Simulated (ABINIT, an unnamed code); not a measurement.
KCaF3 (Pm-3m), treated twice.

The structure is cubic, space group Pm-3m (No. 221). Conventional cell: a = 4.482 Å, b = 4.482 Å, c = 4.482 Å, α = 90.00°, β = 90.00°, γ = 90.00°. K has 12 F at 3.17 Å nearest. Ca has 6 F at 2.24 Å nearest. Nearest to F lie 2 Ca at 2.24 Å and 4 K at 3.17 Å. Farther neighbours and most contacts between anions are not listed.

```xyz
5
Lattice="4.4817 0.0000 0.0000 0.0000 4.4817 0.0000 0.0000 0.0000 4.4817" Properties=species:S:1:pos:R:3 pbc="T T T"
K     2.2409    2.2409    2.2409
Ca    0.0000    0.0000    0.0000
F     0.0000    2.2409    0.0000
F     0.0000    0.0000    2.2409
F     2.2409    0.0000    0.0000
```

The cell and positions are those that the Materials Project relaxed with its own functionals (PBE, PBE+U or r2SCAN), kept fixed.

The first (ABINIT, G0W0 on PBEsol, norm-conserving files, 2×2×2 mesh, 79 bands, screening to 114.3 eV, Godby-Needs plasmon pole) moved the gap on the mesh from 6.06 eV to 9.53 eV.

**Question.** What gap does the second give (ABINIT, G0W0 on PBEsol, norm-conserving files, 2×2×2 mesh, 166 bands, screening to 176.9 eV, Godby-Needs plasmon pole)?

9.44 eV, that is −0.09 eV from the first. More bands and a higher cutoff deepen the correlation part, unequally for the two edges.

In the G0W0 run levels were corrected at 2 k points alone, so a gap called «on the mesh» is the least over those, and an edge elsewhere would be missed.

The 2×2×2 mesh is coarse for this cell, which bears on the long-range parts of exchange and screening.

Wall times in the study that this comes from, which may hold more runs than are used here (ABINIT, PBEsol, KCaF3, 5 atoms, cutoff 36 Ha), all on 4 MPI ranks of Arm Neoverse V2, shared host:

| run | k-mesh | bands | screening cutoff | frequencies | wall time |
| --- | --- | --- | --- | --- | --- |
| SCF | 6×6×6 | – | – | – | 35 s |
| states at fixed density | 2×2×2 | 182 | – | – | 45 s |
| screening | 2×2×2 | 79 | 4.2 Ha | plasmon pole | 11 s |
| G0W0 self-energy | 2×2×2 | 79 | 4.2 Ha | plasmon pole | 6.2 s |
| screening | 2×2×2 | 166 | 6.5 Ha | plasmon pole | 32 s |
| G0W0 self-energy | 2×2×2 | 166 | 6.5 Ha | plasmon pole | 22 s |

Each time is that of one step. Some steps read the files of earlier runs, which need not all be listed here.

[Paths, hosts, dates, memory and timing lines, banners, echoed tables and standing remarks are left out of the program output.]

[Logs are printed without paths, hosts, clocks, repeated set-up lines and the standing remarks that a program may print on its own settings, such as how far it seeks lower states.]

[Runs of the session that timed out or met a known fault of the program may be left out.]

[Hosts, paths, dates, database ids (printed as entryN), source tags and the programs' standing remarks are cut or masked in the printed files.]

[G0W0 gaps are taken among the corrected bands and points alone; a level outside them can change the order at an edge.]

[Where the unnamed code stands beside ABINIT at settings called matched, ABINIT's density can come from a denser mesh and the files from another edition; pairs whose starting gaps differed by over 0.03 eV were left out, so agreement reads better than it is.]
